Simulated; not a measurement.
**SnO2: convergence and level of theory in optics**

Aim: to see which settings the spectrum of SnO2 depends on, and what each costs.

Main program and level: unnamed code; DFT, PBE, plane-wave PAW, default files, scalar-relativistic, independent-particle optical response without local fields.

### 1. The starting structure

Symmetry: Imma, No. 74, orthorhombic system. The conventional cell has a = 6.498 Å, b = 6.829 Å, c = 6.828 Å, α = 90.00°, β = 90.00°, γ = 90.00°. Nearest to Sn lie 6 O at 2.09 Å. Sn has 6 O at 2.09 to 2.10 Å nearest. Nearest to O lie 3 Sn at 2.09 to 2.10 Å. O has 3 Sn at 2.09 Å nearest. Farther neighbours and most contacts between anions are not listed.

Coordinates:

```cif
data_structure
_symmetry_space_group_name_H-M 'P 1'
_symmetry_Int_Tables_number 1
_cell_length_a 5.8197
_cell_length_b 5.8197
_cell_length_c 5.8197
_cell_angle_alpha 112.130
_cell_angle_beta 108.153
_cell_angle_gamma 108.164
_cell_volume 151.49
loop_
_atom_site_label
_atom_site_type_symbol
_atom_site_fract_x
_atom_site_fract_y
_atom_site_fract_z
_atom_site_occupancy
Sn1 Sn 0.50000 0.00000 0.00000 1
Sn2 Sn 0.50000 0.50000 0.50000 1
Sn3 Sn 0.00360 0.75360 0.25000 1
Sn4 Sn 0.99640 0.24640 0.75000 1
O5 O 0.80650 0.80377 0.49728 1
O6 O 0.80650 0.30922 0.00272 1
O7 O 0.30244 0.24594 0.05649 1
O8 O 0.68944 0.24594 0.44350 1
O9 O 0.31056 0.75406 0.55649 1
O10 O 0.19350 0.69078 0.99728 1
O11 O 0.69756 0.75406 0.94351 1
O12 O 0.19350 0.19623 0.50272 1
```

### 2. Spectrum

The spectrum is a sum over vertical transitions between filled and empty bands at the fixed density, so many empty bands are needed.

Contents of input.yaml:

```yaml
crystal:
  lattice:
    - [-3.248897, 3.41447, 3.414021]
    - [3.248897, -3.41447, 3.414021]
    - [3.248897, 3.41447, -3.414021]
  atoms:
    - { symbol: Sn, position: [0.5, 0.0, 0.0] }
    - { symbol: Sn, position: [0.5, 0.5, 0.5] }
    - { symbol: Sn, position: [0.003599, 0.753599, 0.25] }
    - { symbol: Sn, position: [0.996401, 0.246401, 0.75] }
    - { symbol: O, position: [0.806496, 0.803774, 0.497278] }
    - { symbol: O, position: [0.806496, 0.309218, 0.002722] }
    - { symbol: O, position: [0.302435, 0.24594, 0.056495] }
    - { symbol: O, position: [0.689445, 0.24594, 0.443505] }
    - { symbol: O, position: [0.310555, 0.75406, 0.556495] }
    - { symbol: O, position: [0.193504, 0.690782, 0.997278] }
    - { symbol: O, position: [0.697565, 0.75406, 0.943505] }
    - { symbol: O, position: [0.193504, 0.196226, 0.502722] }
kpoints:
  mp_grid: { grid: [5, 5, 5] }
scf:
  occupations: { method: fixed }
hamiltonian:
  xc: pbe
  pseudopotentials: { kind: paw }
output:
  optics:
    e_range: [0, 14]
    de: 0.05
    sigma: 0.1
    nscf_kmesh: { grid: [6, 6, 6] }
    bands: { spectra_wanted_up_to: 14 }
```

Launch:

```sh
$ dft run input.yaml --threads 4 --pin off --max-ram 8192MiB --backend cpu --events-out ev --progress --plain --runs-dir out
```

Numbers of over 12 decimals in the logs are rounded to 6 here.

Log:

```text
[...]
Crystal: 12 atoms, lattice volume = 151.491 Å³
Basis set: ecut = 420 eV, 2975 PW (Γ)
Bands: 64, of which v1, the nominal top of the filled ones, is band 52 counted from 1 (51 counted from 0)
[...]
Space group: Imma (ITA 74), of the structure as read, at distance tolerance 5.3e-5 Å
k-points: 27 of 125
[...]
preconditioner: auto → Resta (q_TF=auto, 2.563 Å⁻¹)  ε∞=3.6  [insulator: Δε(μ)=0.628 eV  Ē_g=19.210 eV  n_scr=42 (ndim 8)  ℏωp=30.8 eV  f_vac=0.037  ε∞_Penn≈3.6]
[...]
SCF 1 converged in 10 iterations: F = -28635.932170 eV  dr2 = 2.96e-12
[...]
SCF converged after 10 iterations
Free energy (F): -28635.932170 eV
[...]
Fermi energy:    8.688327 eV
[...]
(head of the table of spectra)
# eps_inf(xx yy zz) = 5.145886 4.897924 4.898820
# eps_inf_bands = all
# eps_inf_summed_bands(xx yy zz) = 4.937218 4.690832 4.691755
# eps_inf_completed(xx yy zz) = 5.145886 4.897924 4.898820
# k_sum = mesh_cells
# eps2_relative_error = 0.0009
# eps_inf_relative_error = 0.0041
# f_sum_n_eff(xx yy zz) = 48.204502 48.088900 48.080744 of n_electrons = 104.000000
# f_sum_n_eff_momentum_only(xx yy zz) = 40.670597 39.692952 39.706535
# n_bands = 102
# n_bands_set_by = photon_energy
# valid_up_to_ev = 24.465904
# evaluated_top_ev = 47.550000
# all_electron_strengths = true
# band_completion = completed
# lanczos_steps = 7
# wanted_up_to_ev = 14.000000
# change_inside_cells = 0.0002 (estimated)
```

Elapsed: 84 s, on 4 threads of Intel Xeon Platinum 8488C (Sapphire Rapids), shared host; peak memory 2.9 GiB; 5.2 min of CPU time.

Numbers from this step:

| Quantity | Value |
| --- | --- |
| electronic dielectric constant ε∞, mean over x, y and z (by symmetry where fewer were run) | 4.981 |
| absorption onset, first axis (α over 10⁴ cm⁻¹, or the direct gap if that lies higher) | 2.126 eV |
| main peak of Im epsilon, first axis | 8.352 eV |
| photocurrent from vertical transitions in a film 500 nm thick on a perfect mirror (two passes), AM1.5G, no front reflection, all carriers collected | 31.17 mA/cm² |
| least direct gap on the mesh | 0.6269 eV |
| bands summed | 102 |
| spectra valid up to | 24.47 eV |
| program's estimate of the k-sum error in Im epsilon | 0.09 % |
| electrons in the f-sum | 48.20 |

Table of Im ε by photon energy; read off at these points:

| photon energy (eV) | E ∥ x | E ∥ y | E ∥ z |
| --- | --- | --- | --- |
| 0.500 | 0 | 1.9e-5 | 1.9e-5 |
| 0.750 | 1.8e-5 | 0.00303 | 0.00300 |
| 1.000 | 1.7e-4 | 0.00925 | 0.00914 |
| 1.250 | 5.2e-4 | 0.0455 | 0.0438 |
| 1.500 | 0.00861 | 0.861 | 0.867 |
| 1.750 | 0.0499 | 1.20 | 1.20 |
| 2.000 | 0.144 | 1.30 | 1.30 |
| 2.250 | 0.313 | 1.33 | 1.33 |
| 2.500 | 0.526 | 1.34 | 1.34 |
| 2.750 | 1.18 | 1.34 | 1.34 |
| 3.000 | 1.54 | 1.37 | 1.37 |
| 3.250 | 1.74 | 1.39 | 1.39 |
| 3.500 | 1.88 | 1.40 | 1.40 |
| 3.750 | 2.00 | 1.41 | 1.41 |
| 4.000 | 2.10 | 1.42 | 1.42 |
| 4.250 | 2.19 | 1.43 | 1.43 |
| 4.500 | 2.28 | 1.46 | 1.47 |
| 4.750 | 2.40 | 1.58 | 1.58 |
| 5.000 | 2.53 | 1.73 | 1.73 |
| 5.250 | 2.73 | 2.51 | 2.50 |
| 5.500 | 3.03 | 3.21 | 3.20 |
| 5.750 | 3.51 | 3.00 | 2.99 |
| 6.000 | 3.69 | 3.42 | 3.40 |
| 6.250 | 3.59 | 4.62 | 4.62 |
| 6.450 | 3.64 | 5.28 | 5.29 |
| 6.500 | 3.66 | 5.25 | 5.26 |
| 6.750 | 3.81 | 3.37 | 3.38 |
| 7.000 | 4.25 | 2.72 | 2.72 |
| 7.250 | 4.28 | 2.43 | 2.42 |
| 7.500 | 5.01 | 2.75 | 2.76 |
| 7.750 | 5.99 | 2.43 | 2.43 |
| 8.000 | 8.14 | 2.38 | 2.38 |
| 8.250 | 8.78 | 2.20 | 2.21 |
| 8.350 | 9.06 | 2.52 | 2.52 |
| 8.500 | 7.59 | 3.30 | 3.31 |
| 8.750 | 5.84 | 3.80 | 3.80 |
| 9.000 | 5.42 | 4.48 | 4.48 |
| 9.200 | 5.33 | 4.94 | 4.94 |
| 9.250 | 5.30 | 4.93 | 4.94 |
| 9.300 | 5.27 | 4.93 | 4.95 |
| 9.500 | 5.05 | 4.45 | 4.42 |
| 9.750 | 3.74 | 3.65 | 3.67 |
| 10.000 | 3.97 | 3.01 | 3.01 |
| 10.250 | 3.01 | 2.34 | 2.34 |
| 10.500 | 2.63 | 2.24 | 2.24 |
| 10.750 | 2.39 | 2.32 | 2.32 |
| 11.000 | 2.02 | 2.66 | 2.66 |
| 11.250 | 1.63 | 2.53 | 2.54 |
| 11.500 | 1.56 | 2.07 | 2.06 |
| 11.750 | 1.98 | 2.16 | 2.19 |
| 12.000 | 2.31 | 2.07 | 2.08 |
| 12.250 | 2.17 | 2.03 | 2.04 |
| 12.500 | 2.38 | 2.11 | 2.11 |
| 12.750 | 2.79 | 2.52 | 2.52 |
| 13.000 | 3.56 | 3.20 | 3.13 |
| 13.050 | 3.61 | 3.25 | 3.17 |
| 13.250 | 3.15 | 2.88 | 2.97 |
| 13.500 | 2.52 | 3.97 | 3.89 |
| 13.750 | 2.57 | 4.10 | 4.10 |
| 14.000 | 2.88 | 4.07 | 4.05 |

The most distinct maxima of the Im ε (E ∥ x) lie at 8.35 and 13.05 eV, the highest at 8.35 eV. 

### 3. Functional LDA

Another local or semilocal functional on the same cell shows how much of the result is the choice of functional.

This step: DFT, LDA, plane-wave PAW, default files, scalar-relativistic, independent-particle optical response without local fields.

input.yaml, as its differences from that of step 2:

```diff
@@ -23,3 +23,3 @@
 hamiltonian:
-  xc: pbe
+  xc: lda
   pseudopotentials: { kind: paw }
```

Log:

```text
[...]
Crystal: 12 atoms, lattice volume = 151.491 Å³
Basis set: ecut = 420 eV, 2975 PW (Γ)
Bands: 64, of which v1, the nominal top of the filled ones, is band 52 counted from 1 (51 counted from 0)
[...]
k-points: 27 of 125
[...]
SCF 1 converged in 11 iterations: F = -27960.376610 eV  dr2 = 9.03e-13
[...]
SCF converged after 11 iterations
Free energy (F): -27960.376610 eV
[...]
Fermi energy:    8.318363 eV
[...]
(head of the table of spectra)
# eps_inf(xx yy zz) = 5.352406 5.136343 5.137298
# eps_inf_bands = all
# eps_inf_summed_bands(xx yy zz) = 5.142793 4.928429 4.929435
# eps_inf_completed(xx yy zz) = 5.352406 5.136343 5.137298
# k_sum = mesh_cells
# eps2_relative_error = 0.0009
# eps_inf_relative_error = 0.0041
# f_sum_n_eff(xx yy zz) = 48.377327 48.252076 48.244248 of n_electrons = 104.000000
# f_sum_n_eff_momentum_only(xx yy zz) = 41.009675 40.051241 40.064445
# n_bands = 102
# n_bands_set_by = photon_energy
# valid_up_to_ev = 24.220392
# evaluated_top_ev = 47.150000
# all_electron_strengths = true
# band_completion = completed
# lanczos_steps = 7
# wanted_up_to_ev = 14.000000
# change_inside_cells = 0.0002 (estimated)
```

Run time: 83 s. Hardware: 4 threads; peak memory 2.9 GiB; 5.1 min of CPU time.

This step gave:

```
electronic dielectric constant ε∞, mean over x, y and z (by symmetry where fewer were run)                                                          : 5.209
absorption onset, first axis (α over 10⁴ cm⁻¹, or the direct gap if that lies higher)                                                               : 2.008 eV
main peak of Im epsilon, first axis                                                                                                                 : 8.166 eV
photocurrent from vertical transitions in a film 500 nm thick on a perfect mirror (two passes), AM1.5G, no front reflection, all carriers collected : 35.45 mA/cm²
least direct gap on the mesh                                                                                                                        : 0.4783 eV
spectra valid up to                                                                                                                                 : 24.22 eV
electrons in the f-sum                                                                                                                              : 48.38
```

The runs together, line E ∥ x. Im ε, E ∥ x against photon energy; read off at these points:

| photon energy (eV) | base run | functional LDA |
| --- | --- | --- |
| 1.000 | 1.7e-4 | 4.9e-4 |
| 1.250 | 5.2e-4 | 0.00228 |
| 1.500 | 0.00861 | 0.0284 |
| 1.750 | 0.0499 | 0.0943 |
| 2.000 | 0.144 | 0.239 |
| 2.250 | 0.313 | 0.426 |
| 2.500 | 0.526 | 0.785 |
| 2.750 | 1.18 | 1.41 |
| 3.000 | 1.54 | 1.68 |
| 3.250 | 1.74 | 1.87 |
| 3.500 | 1.88 | 2.02 |
| 3.750 | 2.00 | 2.12 |
| 4.000 | 2.10 | 2.22 |
| 4.250 | 2.19 | 2.31 |
| 4.500 | 2.28 | 2.42 |
| 4.750 | 2.40 | 2.57 |
| 5.000 | 2.53 | 2.73 |
| 5.250 | 2.73 | 3.01 |
| 5.500 | 3.03 | 3.45 |
| 5.750 | 3.51 | 3.87 |
| 6.000 | 3.69 | 3.75 |
| 6.250 | 3.59 | 3.71 |
| 6.500 | 3.66 | 3.80 |
| 6.750 | 3.81 | 4.05 |
| 7.000 | 4.25 | 4.84 |
| 7.250 | 4.28 | 5.38 |
| 7.500 | 5.01 | 6.16 |
| 7.750 | 5.99 | 8.09 |
| 8.000 | 8.14 | 8.83 |
| 8.150 | 8.72 | 9.14 |
| 8.250 | 8.78 | 8.69 |
| 8.350 | 9.06 | 7.20 |
| 8.500 | 7.59 | 6.19 |
| 8.750 | 5.84 | 5.70 |
| 9.000 | 5.42 | 5.54 |
| 9.250 | 5.30 | 5.51 |
| 9.500 | 5.05 | 3.97 |
| 9.750 | 3.74 | 3.95 |
| 10.000 | 3.97 | 3.28 |
| 10.250 | 3.01 | 2.82 |
| 10.500 | 2.63 | 2.55 |
| 10.750 | 2.39 | 2.22 |
| 11.000 | 2.02 | 1.85 |
| 11.250 | 1.63 | 1.55 |
| 11.500 | 1.56 | 1.91 |
| 11.750 | 1.98 | 2.14 |
| 12.000 | 2.31 | 2.44 |
| 12.250 | 2.17 | 2.51 |
| 12.500 | 2.38 | 2.76 |
| 12.750 | 2.79 | 3.44 |
| 12.850 | 3.02 | 3.74 |
| 13.000 | 3.56 | 3.47 |
| 13.050 | 3.61 | 3.35 |
| 13.250 | 3.15 | 2.79 |
| 13.500 | 2.52 | 2.66 |
| 13.750 | 2.57 | 2.98 |
| 14.000 | 2.88 | 2.25 |

ε∞ goes from 4.98 to 5.21, the least direct gap goes from 0.627 to 0.478 eV, the onset goes from 2.13 to 2.01 eV and the main peak goes from 8.35 to 8.17 eV, at about the same cost.

### 4. Functional r2SCAN

r2SCAN is a meta-GGA; through the kinetic-energy density it tends to open gaps somewhat over a GGA.

This step: DFT, r2SCAN, plane-wave PAW, default files, scalar-relativistic, independent-particle optical response without local fields.

input.yaml, as its differences from that of step 3:

```diff
@@ -23,3 +23,3 @@
 hamiltonian:
-  xc: lda
+  xc: r2scan
   pseudopotentials: { kind: paw }
```

Log:

```text
[...]
Crystal: 12 atoms, lattice volume = 151.491 Å³
Basis set: ecut = 500 eV, 3907 PW (Γ), exchange–correlation on 180×180×180 points (64 copies of the dense FFT grid, shifted against one another)
Bands: 64, of which v1, the nominal top of the filled ones, is band 52 counted from 1 (51 counted from 0)
[...]
k-points: 27 of 125
[...]
SCF 1 converged in 12 iterations: F = -28704.674472 eV  dr2 = 1.89e-13
[...]
SCF converged after 12 iterations
Free energy (F): -28704.674472 eV
[...]
Fermi energy:    8.247859 eV
[...]
(head of the table of spectra)
# eps_inf(xx yy zz) = 4.515253 4.188597 4.189031
# eps_inf_bands = all
# eps_inf_summed_bands(xx yy zz) = 4.311308 3.986034 3.986523
# eps_inf_completed(xx yy zz) = 4.515253 4.188597 4.189031
# k_sum = mesh_cells
# eps2_relative_error = 0.0010
# eps_inf_relative_error = 0.0040
# f_sum_n_eff(xx yy zz) = 49.718689 49.557416 49.548598 of n_electrons = 104.000000
# f_sum_n_eff_momentum_only(xx yy zz) = 38.628373 37.663620 37.677453
# n_bands = 102
# n_bands_set_by = photon_energy
# valid_up_to_ev = 25.677528
# evaluated_top_ev = 49.450000
# all_electron_strengths = true
# band_completion = completed
# lanczos_steps = 8
# wanted_up_to_ev = 14.000000
# change_inside_cells = 0.0002 (estimated)
```

It took 2.6 min on 4 threads; peak memory 3.4 GiB; 8.6 min of CPU time.

Numbers from this step:

- electronic dielectric constant ε∞, mean over x, y and z (by symmetry where fewer were run): 4.298
- absorption onset, first axis (α over 10⁴ cm⁻¹, or the direct gap if that lies higher): 2.761 eV
- main peak of Im epsilon, first axis: 9.050 eV
- photocurrent from vertical transitions in a film 500 nm thick on a perfect mirror (two passes), AM1.5G, no front reflection, all carriers collected: 13.40 mA/cm²
- least direct gap on the mesh: 1.270 eV
- spectra valid up to: 25.68 eV
- program's estimate of the k-sum error in Im epsilon: 0.1 %
- electrons in the f-sum: 49.72

The runs together, line E ∥ x. Table of Im ε, E ∥ x by photon energy; read off at these points:

| photon energy (eV) | base run | functional r2SCAN |
| --- | --- | --- |
| 1.00 | 1.7e-4 | 0 |
| 1.50 | 0.00861 | 1.3e-5 |
| 2.00 | 0.144 | 6.5e-4 |
| 2.50 | 0.526 | 0.0510 |
| 3.00 | 1.54 | 0.305 |
| 3.50 | 1.88 | 1.18 |
| 4.00 | 2.10 | 1.54 |
| 4.50 | 2.28 | 1.76 |
| 5.00 | 2.53 | 1.93 |
| 5.50 | 3.03 | 2.14 |
| 6.00 | 3.69 | 2.46 |
| 6.50 | 3.66 | 3.21 |
| 7.00 | 4.25 | 3.25 |
| 7.50 | 5.01 | 3.56 |
| 8.00 | 8.14 | 3.75 |
| 8.35 | 9.06 | 5.09 |
| 8.50 | 7.59 | 5.75 |
| 9.00 | 5.42 | 8.10 |
| 9.50 | 5.05 | 5.18 |
| 10.00 | 3.97 | 4.93 |
| 10.50 | 2.63 | 3.66 |
| 11.00 | 2.02 | 2.81 |
| 11.50 | 1.56 | 2.28 |
| 12.00 | 2.31 | 1.47 |
| 12.50 | 2.38 | 1.58 |
| 13.00 | 3.56 | 1.92 |
| 13.50 | 2.52 | 2.30 |
| 14.00 | 2.88 | 3.26 |

ε∞ goes from 4.98 to 4.30, the least direct gap goes from 0.627 to 1.27 eV, the onset goes from 2.13 to 2.76 eV and the main peak goes from 8.35 to 9.05 eV, at 1.8 times the base run's time.

### 5. Static response with local fields, r2SCAN

Perturbation theory gives the static response with local fields and the functional's kernel, and it needs no empty bands.

This step: DFT, r2SCAN, plane-wave PAW, default files, scalar-relativistic, static field response by perturbation theory with local fields.

input.yaml, as its differences from that of step 4:

```diff
@@ -25,8 +25,2 @@
   pseudopotentials: { kind: paw }
-output:
-  optics:
-    e_range: [0, 14]
-    de: 0.05
-    sigma: 0.1
-    nscf_kmesh: { grid: [6, 6, 6] }
-    bands: { spectra_wanted_up_to: 14 }
+dielectric: {}
```

Log:

```text
[...]
Crystal: 12 atoms, lattice volume = 151.491 Å³
Basis set: ecut = 500 eV, 3907 PW (Γ), exchange–correlation on 192×192×192 points (64 copies of the dense FFT grid, shifted against one another)
Bands: 64, of which v1, the nominal top of the filled ones, is band 52 counted from 1 (51 counted from 0)
[...]
k-points: 63 of 125 (irreducible under 1 space group operation, time reversal used)
[...]
SCF 1 converged in 10 iterations: F = -28704.674472 eV  dr2 = 2.54e-11
[...]
DFPT response loops at Γ: preconditioner auto → Resta (q_TF=auto, 2.563 Å⁻¹)  ε∞=6.9 (no band partly filled); β = 1.00, the filter's whole step (`scf.mixing.beta` (0.50) is not read by the response loops at its default; to damp them type it under 1.00, their step now; it binds the ground state too); Broyden in place of MSR1
[...]
Bands: 53, of which v1, the nominal top of the filled ones, is band 52 counted from 1 (51 counted from 0)
k-points: 45 of 216
[...]
SCF 1 converged in 5 iterations: F = -28704.325451 eV  dr2 = 1.97e-8
[...]
SCF converged after 10 iterations
Free energy (F): -28704.674472 eV
[...]
Fermi energy:    8.247859 eV
[...]
ε∞ (high-frequency dielectric tensor):
[...]
solved inside a basis spanned on kpoints, on 6×6×6 k-points, its susceptibility summed on 10×10×10: ε∞ is read to err by 2.3e-2, Z* by 2.7e-2 e (field_mesh: kpoints solves on kpoints); Z* is corrected for what the basis lacks
```

Wall time 5.3 min (4 threads); peak memory 4.7 GiB.

This step gave:

- electronic dielectric constant ε∞, mean over x, y and z (by symmetry where fewer were run): 4.352

ε∞ with local fields:

```
4.59 0.00 0.00
0.00 4.24 0.00
0.00 0.00 4.24
```

Diagonal elements. Born, by row:

| atom | Z*xx (e) | Z*yy (e) | Z*zz (e) |
| --- | --- | --- | --- |
| Sn1 | 4.575 | 3.683 | 4.662 |
| Sn2 | 4.575 | 3.683 | 4.662 |
| Sn3 | 4.575 | 4.66 | 3.686 |
| Sn4 | 4.575 | 4.66 | 3.686 |
| O5 | -2.287 | -1.337 | -2.837 |
| O6 | -2.287 | -1.337 | -2.837 |
| O7 | -2.288 | -2.834 | -1.337 |
| O8 | -2.288 | -2.834 | -1.337 |
| O9 | -2.288 | -2.834 | -1.337 |
| O10 | -2.287 | -1.337 | -2.837 |
| O11 | -2.288 | -2.834 | -1.337 |
| O12 | -2.287 | -1.337 | -2.837 |

The principal values of the ε∞ with local fields are 4.24, 4.24 and 4.59.

### 6. Cost and result

Missteps, static runs and runs along another axis are left out of this table.

Times are for 4 threads of Intel Xeon Platinum 8488C (Sapphire Rapids), shared host. Results by setting:

| no. | run | least direct gap on the mesh (eV) | electronic dielectric constant ε∞, mean over x, y and z (by symmetry where fewer were run) | absorption onset, first axis (α over 10⁴ cm⁻¹, or the direct gap if that lies higher) (eV) | main peak of Im epsilon, first axis (eV) | time | memory (GiB) |
| --- | --- | --- | --- | --- | --- | --- | --- |
| 1 | spectrum | 0.6269 | 4.981 | 2.126 | 8.352 | 84 s | 2.9 |
| 2 | functional LDA | 0.4783 | 5.209 | 2.008 | 8.166 | 83 s | 2.9 |
| 3 | functional r2SCAN | 1.270 | 4.298 | 2.761 | 9.050 | 2.6 min | 3.4 |

### 7. Outcome

- electronic dielectric constant ε∞, mean over x, y and z (by symmetry where fewer were run) (independent particles): 4.98
- absorption onset, first axis (α over 10⁴ cm⁻¹, or the direct gap if that lies higher): 2.13 eV
- main peak of Im epsilon, first axis: 8.35 eV
- photocurrent from vertical transitions in a film 500 nm thick on a perfect mirror (two passes), AM1.5G, no front reflection, all carriers collected: 31.2 mA/cm²
- electronic dielectric constant ε∞, mean over x, y and z (by symmetry where fewer were run) (static response with local fields, r2SCAN): 4.35

In words: ε∞ moves most in “functional r2SCAN” (-14 %) and “functional LDA” (+5 %). The absorption coefficient passes 10⁴ cm⁻¹ only at 2.13 eV, 1.50 eV above the least direct gap: the lowest transitions are weak or forbidden for this polarisation, or few states take part. Across the runs of step 6 the least direct gap on the mesh runs from 0.478 eV (functional LDA) to 1.27 eV (functional r2SCAN), while the wall time spans a factor of 1.9. In the base spectrum excitons and phonon-assisted transitions are missing, and so are local fields; PBE gaps are as a rule too small, which pulls the onset down and ε∞ up. In the base run ε includes the program's bounded estimate of what the bands above those summed add. Spin-orbit coupling is left out although heavy atoms are present.

[Logs are printed without paths, hosts, clocks, repeated set-up lines and the standing remarks that a program may print on its own settings, such as how far it seeks lower states.]

[Hosts, paths, dates, database ids (printed as entryN), source tags and the programs' standing remarks are cut or masked in the printed files.]
